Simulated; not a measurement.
## V_La in LaOF (R-3m), charge +1

Wanted: the geometry of V_La at charge +1 in LaOF (R-3m), and the states that it brings. We take a cell of 36 host atoms with 1 La taken out.

Method: plane-wave PAW DFT, PBEsol and r2SCAN; relaxation and single points of a defect supercell at fixed charge in a uniform background.

Most raw output is cut from this account.

## 1. The structure

The cell holds 35 atoms: 11 La, 12 O and 12 F. Its edges and angles: a = 8.026 Å, b = 12.040 Å, c = 7.079 Å, α = 73.5°, β = 73.5°, γ = 60.0°. It derives from LaOF (space group R-3m). Nearest the centre at fractional (0.371, 0.581, 0.775): O9 at 2.38 Å, O26 at 2.40 Å, O14 at 2.40 Å, O8 at 2.40 Å, F34 at 2.56 Å, F28 at 2.56 Å, F16 at 2.56 Å, F11 at 2.59 Å. The cell carries charge +1.

The host's dielectric constants go in as inputs: (3.78, 3.78, 3.47) for the electrons alone, (15.02, 15.02, 13.46) with the ions, computed on the host (DFPT, PBEsol).

The cell's shortest repeat is 7.1 Å.

## 2. Relaxation, PBEsol

Each atom starts 0.05 Å or so off its site in a random direction. Forces are taken at one point at (¼, ¼, ¼). The cell holds 1 electron fewer than the neutral one, with a uniform background that keeps it neutral on the whole.

A first try with fixed occupations did not converge (104 cycles in all, 38 s). This run has a Fermi–Dirac width of 0.01 eV.

The input, qp1.relax_smeared/input.yaml:

```yaml
crystal:
  lattice:
    - [-4.01323028, 6.95111876, 0.0]
    - [-12.03969085, 0.0, 0.0]
    - [-2.00661514, 1.15851979, 6.68937331]
  atoms:
    - { symbol: La, position: [0.12912111, 0.08608074, 0.22527337] }
    - { symbol: La, position: [0.37087889, 0.2472526, 0.77472663] }
    - { symbol: O, position: [0.1884472, 0.12563147, 0.86931681] }
    - { symbol: O, position: [0.3115528, 0.20770187, 0.13068319] }
    - { symbol: F, position: [0.06449263, 0.04299509, 0.6130442] }
    - { symbol: F, position: [0.43550737, 0.29033824, 0.3869558] }
    - { symbol: La, position: [0.12912111, 0.41941407, 0.22527337] }
    - { symbol: O, position: [0.1884472, 0.4589648, 0.86931681] }
    - { symbol: O, position: [0.3115528, 0.5410352, 0.13068319] }
    - { symbol: F, position: [0.06449263, 0.37632842, 0.6130442] }
    - { symbol: F, position: [0.43550737, 0.62367158, 0.3869558] }
    - { symbol: La, position: [0.12912111, 0.7527474, 0.22527337] }
    - { symbol: La, position: [0.37087889, 0.91391926, 0.77472663] }
    - { symbol: O, position: [0.1884472, 0.79229813, 0.86931681] }
    - { symbol: O, position: [0.3115528, 0.87436853, 0.13068319] }
    - { symbol: F, position: [0.06449263, 0.70966176, 0.6130442] }
    - { symbol: F, position: [0.43550737, 0.95700491, 0.3869558] }
    - { symbol: La, position: [0.62912111, 0.08608074, 0.22527337] }
    - { symbol: La, position: [0.87087889, 0.2472526, 0.77472663] }
    - { symbol: O, position: [0.6884472, 0.12563147, 0.86931681] }
    - { symbol: O, position: [0.8115528, 0.20770187, 0.13068319] }
    - { symbol: F, position: [0.56449263, 0.04299509, 0.6130442] }
    - { symbol: F, position: [0.93550737, 0.29033824, 0.3869558] }
    - { symbol: La, position: [0.62912111, 0.41941407, 0.22527337] }
    - { symbol: La, position: [0.87087889, 0.58058593, 0.77472663] }
    - { symbol: O, position: [0.6884472, 0.4589648, 0.86931681] }
    - { symbol: O, position: [0.8115528, 0.5410352, 0.13068319] }
    - { symbol: F, position: [0.56449263, 0.37632842, 0.6130442] }
    - { symbol: F, position: [0.93550737, 0.62367158, 0.3869558] }
    - { symbol: La, position: [0.62912111, 0.7527474, 0.22527337] }
    - { symbol: La, position: [0.87087889, 0.91391926, 0.77472663] }
    - { symbol: O, position: [0.6884472, 0.79229813, 0.86931681] }
    - { symbol: O, position: [0.8115528, 0.87436853, 0.13068319] }
    - { symbol: F, position: [0.56449263, 0.70966176, 0.6130442] }
    - { symbol: F, position: [0.93550737, 0.95700491, 0.3869558] }
  host:
    repeats: [2, 3, 1]
    atoms:
      - { symbol: La, position: [0.25824221, 0.25824221, 0.22527337] }
      - { symbol: La, position: [0.74175779, 0.74175779, 0.77472663] }
      - { symbol: O, position: [0.3768944, 0.3768944, 0.86931681] }
      - { symbol: O, position: [0.6231056, 0.6231056, 0.13068319] }
      - { symbol: F, position: [0.12898527, 0.12898527, 0.6130442] }
      - { symbol: F, position: [0.87101473, 0.87101473, 0.3869558] }
total_charge: 1
basis:
  ecutwfc: 420
  xc_grid: 2
hamiltonian:
  xc: pbesol
kpoints:
  mp_grid: { grid: [1, 1, 1], shift: [0.25, 0.25, 0.25] }
scf:
  occupations: { method: fermi_dirac, width: 0.01 }
  max_iter: 80
output:
  forces: true
  charged_corrections:
    epsilon: [3.78, 3.78, 3.47]
    static_epsilon: [15.02, 15.02, 13.46]
    defect_position: [0.370951, 0.580634, 0.774294]
relax:
  f_tol: 0.02
  max_steps: 80
  random_displacement: { amplitude: 0.05, seed: 7800 }
checkpoint:
  write: "../qp1.relax_smeared.run"
  compress: false
  write_wavefunctions: true
  write_every: 100000
```

On the command line:

```bash
dft run input.yaml --threads 4 --pin off --max-ram 6594MiB --backend cpu --events-out ev --progress --plain --runs-dir out
```

Run time: 87 s. Hardware: 4 threads of Arm Neoverse V1, shared host; peak memory 0.94 GiB; 5.4 min of CPU time.

The steps of the relaxation:

| step | energy less that of the first step (eV) | largest force component (eV/Å) |
| --- | --- | --- |
| 1 | 0.0000 | 2.0821 |
| 2 | -1.1170 | 1.4924 |
| 3 | -1.6563 | 0.4220 |
| 4 | -1.7293 | 0.2195 |
| 5 | -1.7324 | 0.1680 |
| 6 | -1.7550 | 0.1157 |
| 7 | -1.7324 | 0.3486 |
| 8 | -1.7564 | 0.1493 |
| 9 | -1.7640 | 0.0115 |
| 10 | -1.7640 | 0.0115 |

Relaxation step 7 was tried and not accepted.

The atoms that moved most (Å, from the sites as typed, ahead of the random displacement, the mean shift of all atoms taken out):

```csv
atom,dx,dy,dz,length
O8,0.266,-0.148,0.094,0.319
O14,-0.201,-0.116,0.173,0.289
O26,-0.007,0.243,0.142,0.282
F34,-0.207,0.097,-0.052,0.234
F16,-0.007,-0.216,-0.029,0.218
F28,0.180,0.100,-0.059,0.214
F11,-0.027,0.013,-0.171,0.174
La12,0.000,0.042,0.111,0.118
```

Final coordinates:

```xyz
35
Lattice="-4.0132 6.9511 0.0000 -12.0397 0.0000 0.0000 -2.0066 1.1585 6.6894" Properties=species:S:1:pos:R:3 pbc="T T T"
La   -2.0267    1.1526    1.4932
La   -6.0160    3.4891    5.1010
O    -4.0139    2.3115    5.7925
O    -4.0043    2.3591    0.8206
F    -2.0029    1.1401    4.0850
F    -5.9719    3.4764    2.5495
La   -6.0381    1.1712    1.5026
O    -7.7610    2.1712    5.9101
O    -8.0239    2.3250    0.9890
F    -5.9766    1.1545    4.0416
F   -10.0608    3.4904    2.4180
La  -10.0334    1.2028    1.6185
La  -14.0215    3.4695    5.1571
O   -12.2412    2.2034    5.9886
O   -12.1013    2.3319    0.8728
F   -10.0403    0.9449    4.0732
F   -14.0958    3.4299    2.5639
La   -4.0102    4.6487    1.5259
La   -8.0220    6.9098    5.1110
O    -5.9717    5.8038    5.8333
O    -6.0023    5.7952    0.8370
F    -3.9769    4.6635    4.0986
F    -8.0293    6.9794    2.5205
La   -8.0696    4.6060    1.5796
La  -12.0563    6.9376    5.1347
O   -10.0412    6.0379    5.9585
O   -10.0953    5.8081    0.8869
F    -7.8475    4.7360    4.0425
F   -12.0145    6.9765    2.5604
La  -12.0374    4.6254    1.6133
La  -16.0082    6.9821    5.1662
O   -14.0542    5.7651    5.9116
O   -14.0501    5.7866    0.8977
F   -12.2469    4.7334    4.0497
F   -16.0977    6.9532    2.5525
```

The largest force component ends at 0.0115 eV/Å, within the tolerance of 0.02 eV/Å. The energy fell by 1.76 eV, counted from the randomly displaced start.

The atoms nearest to the centre after the run:

```
atom  distance (Å)
  O9         2.496
 O14         2.673
 O26         2.677
  O8         2.719
 F16         2.763
 F11         2.765
 F28         2.769
 F34         2.787
```

## 3. Levels and charges at this geometry

This run also reports how far each state near the gap is spread.

The input, qp1.point/input.yaml:

```yaml
crystal:
  checkpoint: "../qp1.relax_smeared.run"
  host: checkpoint
total_charge: 1
basis:
  ecutwfc: 420
  xc_grid: 2
hamiltonian:
  xc: pbesol
kpoints:
  mp_grid: { grid: [1, 1, 1], shift: [0.25, 0.25, 0.25] }
scf:
  occupations: { method: fermi_dirac, width: 0.01 }
  max_iter: 80
output:
  forces: true
  eigenvalues: true
  charged_corrections:
    epsilon: [3.78, 3.78, 3.47]
    static_epsilon: [15.02, 15.02, 13.46]
    defect_position: [0.370951, 0.580634, 0.774294]
  eigenstates: { localisation: true }
  populations: true
checkpoint:
  read: "../qp1.relax_smeared.run"
  write: "../qp1.point.run"
  compress: false
  write_wavefunctions: false
  write_every: 100000
```

Wall time 5.3 s (4 threads); peak memory 0.84 GiB; 18 s of CPU time.

States next to the filling edge at the first k-point, on the run's own zero (eigenstates.tsv). The participation number counts the atoms that a state is spread over, of 35; bands count from 0.

| spin | band | energy (eV) | occupation | participation | largest share on | share |
| --- | --- | --- | --- | --- | --- | --- |
| both | 133 | 6.728 | 2.00 | 12.6 | O14 | 0.19 |
| both | 134 | 6.806 | 2.00 | 13.4 | O8 | 0.12 |
| both | 135 | 6.863 | 2.00 | 13.4 | O26 | 0.12 |
| both | 136 | 6.873 | 1.99 | 10.2 | O26 | 0.21 |
| both | 137 | 6.909 | 1.57 | 12.1 | O14 | 0.17 |
| both | 138 | 6.935 | 0.45 | 8.9 | O9 | 0.20 |
| both | 139 | 7.069 | 0.00 | 14.5 | O14 | 0.10 |
| both | 140 | 12.058 | 0.00 | 17.5 | La1 | 0.10 |
| both | 141 | 12.175 | 0.00 | 14.5 | La1 | 0.13 |
| both | 142 | 12.233 | 0.00 | 17.2 | La18 | 0.13 |
| both | 143 | 12.315 | 0.00 | 17.2 | La31 | 0.11 |

Löwdin populations of the atoms near the centre, and their excess over far atoms of the same element, which can also hold differences between inequivalent host sites (the log counts sites from 0):

| atom | distance from the centre (Å) | electrons | excess |
| --- | --- | --- | --- |
| O9 | 2.50 | 6.390 | -0.069 |
| O14 | 2.67 | 6.375 | -0.084 |
| O26 | 2.68 | 6.372 | -0.087 |
| O8 | 2.72 | 6.369 | -0.090 |
| F16 | 2.76 | 7.381 | -0.005 |
| F11 | 2.76 | 7.357 | -0.029 |
| F28 | 2.77 | 7.381 | -0.005 |
| F34 | 2.79 | 7.380 | -0.006 |

## 4. Single point on the relaxed structure, r2SCAN

r2SCAN on the same structure is run to see how far the result rests on the functional, though not on the errors that semilocal functionals share.

The input, qp1.r2scan/input.yaml:

```yaml
crystal:
  checkpoint: "../qp1.relax_smeared.run"
  host: checkpoint
total_charge: 1
basis:
  ecutwfc: 500
  xc_grid: 2
hamiltonian:
  xc: r2scan
kpoints:
  mp_grid: { grid: [1, 1, 1], shift: [0.25, 0.25, 0.25] }
scf:
  occupations: { method: fermi_dirac, width: 0.01 }
  max_iter: 80
output:
  forces: true
  eigenvalues: true
  charged_corrections:
    epsilon: [3.78, 3.78, 3.47]
    static_epsilon: [15.02, 15.02, 13.46]
    defect_position: [0.370951, 0.580634, 0.774294]
checkpoint:
  write: "../qp1.r2scan.run"
  compress: false
  write_wavefunctions: false
  write_every: 100000
```

It took 27 s on 4 threads; peak memory 1.2 GiB; 1.7 min of CPU time.

Under r2SCAN at one point at (¼, ¼, ¼) the largest force component on this structure is 0.15 eV/Å, so it isn't at rest in these settings. Filled and empty levels lie 0.03 eV apart, against 0.03 eV under PBEsol at the same k-points.

From the caveats of place-levels on the PBEsol run of this state at one point at (¼, ¼, ¼), each cut to its opening words:

- charge +1: how wide its charge is, is not read beside other atoms or cores, and a band state would take no correction
- charge +1: its alignment with the host at atomic sites is doubtful: the mean over the far sites moves by +0.0918 eV from their farther parts to their nearer, more than [...]
- charge +1: its displacements don't fall off away from the defect: farther atoms stand 0.055 Å off the host's places

## 5. What came out

```json
{"charge": "+1", "total moment": "none, the run has no spin polarisation", "energy over the lowest state of this charge, uncorrected": "0.38 eV", "energy gained in the first finished relaxation of this state as set up": "1.76 eV, from the randomly displaced start", "largest displacement from the ideal sites (PBEsol)": "0.32 Å", "atoms nearest to the centre (PBEsol)": "O 2.50, O 2.67, O 2.68, O 2.72, F 2.76, F 2.76, F 2.77, F 2.79 Å", "states at the filling edge": "filled in part"}
```

What this shows: At charge +1 the cell relaxes by 1.76 eV from its start (a figure that depends in part on that start) in its first finished relaxation; after the last one (PBEsol) atoms stand up to 0.32 Å from the ideal sites. place-levels (PBEsol) holds charge +1 at 2 μB (lowest) and 0 μB (0.32 eV over the lowest), and puts (+1/0) at 0.00 eV (with band filling) (no change of the lowest state) above the valence top, with a gap of 4.21 eV. Another run of this charge, with another spin or start, lies 0.38 eV lower under PBEsol at one point at (¼, ¼, ¼), so this is not the ground state. The energy fell by 1.764 eV from the randomly displaced start; against the sites as typed, O8 ends farthest off, by 0.32 Å, once the mean shift is taken out. Under PBEsol at one point at (¼, ¼, ¼), some levels at the filling edge are filled in part, under a smearing of 0.01 eV. Fixed occupations did not converge here, and a width of 0.01 eV did. Limits: one k-point off the zone centre stands for the whole zone; the images are only 7.1 Å apart; PBEsol makes the gap too small and tends to spread out bound carriers; spin–orbit coupling, which can matter with heavy atoms, is left out.

[Logs are printed without paths, hosts, clocks, repeated set-up lines and the standing remarks that a program may print on its own settings, such as how far it seeks lower states.]

[Hosts, paths, dates, database ids (printed as entryN), source tags and the programs' standing remarks are cut or masked in the printed files.]

[A defect's name tells the site on which it was built; relaxed atoms can leave that site.]

[For some hosts the program warned that the k-mesh of the response run may be too coarse for force constants and the static dielectric constant; such warnings are not shown here.]
